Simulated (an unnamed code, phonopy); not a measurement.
# CdSe: optical frequency at Gamma without the LO-TO term against V/V0, fitted and tested on a withheld row

System: CdSe, 1 Cd and 1 Se in the cell, space group F-43m. Cell as run: a = 4.248, b = 4.248, c = 4.248 Å, angles 60.0, 60.0, 60.0°, 2 atoms. From the study “Grüneisen parameters and expansion of CdSe (F-43m)”.

Method: DFT LDA, scalar-relativistic, plane waves, PAW (unnamed code). Settings shared by all rows: cutoff 420 eV. The log warns that the k-mesh is coarse for the response calculation and asks for a check on a denser one.

Results; the value marked ? is withheld:

```csv
V/V0,optical frequency at Gamma without the LO-TO term (cm⁻¹)
0.97,184.65
0.985,?
1,174.99
1.015,170.36
1.03,165.86
1.05,160.04
```

Q: Fit the rows given and predict the optical frequency at Gamma without the LO-TO term at V/V0 = 0.985.

**Law.** A mode with a constant Grüneisen parameter γ obeys ln ω = const − γ ln V, a straight line in u = ln(V/1.015). In symbols, ln ω = c0 + c1 u, with optical frequency at Gamma without the LO-TO term in cm⁻¹.

**Fit.** Least squares on 5 rows: the means are -0.002333 for u and 5.14152 for ln ω; the sums about the means are Sxx = 0.00361546 and Sxy = -0.00652388. So c1 = Sxy/Sxx = -1.8044 and c0 = 5.14152 − c1 × (-0.002333) = 5.13731.

| V/V0 | u | ln ω | computed | fit | computed − fit |
| --- | --- | --- | --- | --- | --- |
| 0.97 | -0.045348 | 5.2185 | 184.65 | 184.774 | -0.124 |
| 1 | -0.014889 | 5.1647 | 174.99 | 174.893 | 0.097 |
| 1.015 | 0 | 5.1379 | 170.36 | 170.257 | 0.103 |
| 1.03 | 0.01467 | 5.1111 | 165.86 | 165.809 | 0.051 |
| 1.05 | 0.033902 | 5.0754 | 160.04 | 160.154 | -0.114 |

The slope gives γ = −c1 = 1.8: the frequency falls as the cell expands.

**Prediction.** At V/V0 = 0.985, u = -0.030002, the fit gives ln ω = 5.1914, so the law predicts 179.728 cm⁻¹. The computed value is 179.75 cm⁻¹, 0.022 above the prediction (under 0.1 % of it). The row lies between fitted rows, so this is an interpolation.

Measured cost of this study's runs, whether or not they are used above (unnamed code, LDA, CdSe, 2 atoms, cutoff 420 eV), all on 4 threads of Arm Neoverse V2, shared host:

| run | k-mesh | q-mesh | runs | wall time |
| --- | --- | --- | --- | --- |
| SCF | 6×6×6 | – | 1 | 1.5 s |
| cell relaxation | 10×10×10 | – | 1 | 7 s |
| cell relaxation | 12×12×12 | – | 1 | 4 s |
| DFPT phonons | 12×12×12 | 4×4×4 | 6 | 6.8 to 7.3 min each |
| SCF | 12×12×12 | – | 5 | 1.5 to 1.6 s each |

[Logs are printed without paths, hosts, clocks, repeated set-up lines and the standing remarks that a program may print on its own settings, such as how far it seeks lower states.]

[Hosts, paths, dates, database ids (printed as entryN), source tags and the programs' standing remarks are cut or masked in the printed files.]

[A step with changed settings may run another functional than the one named; its input shows which.]
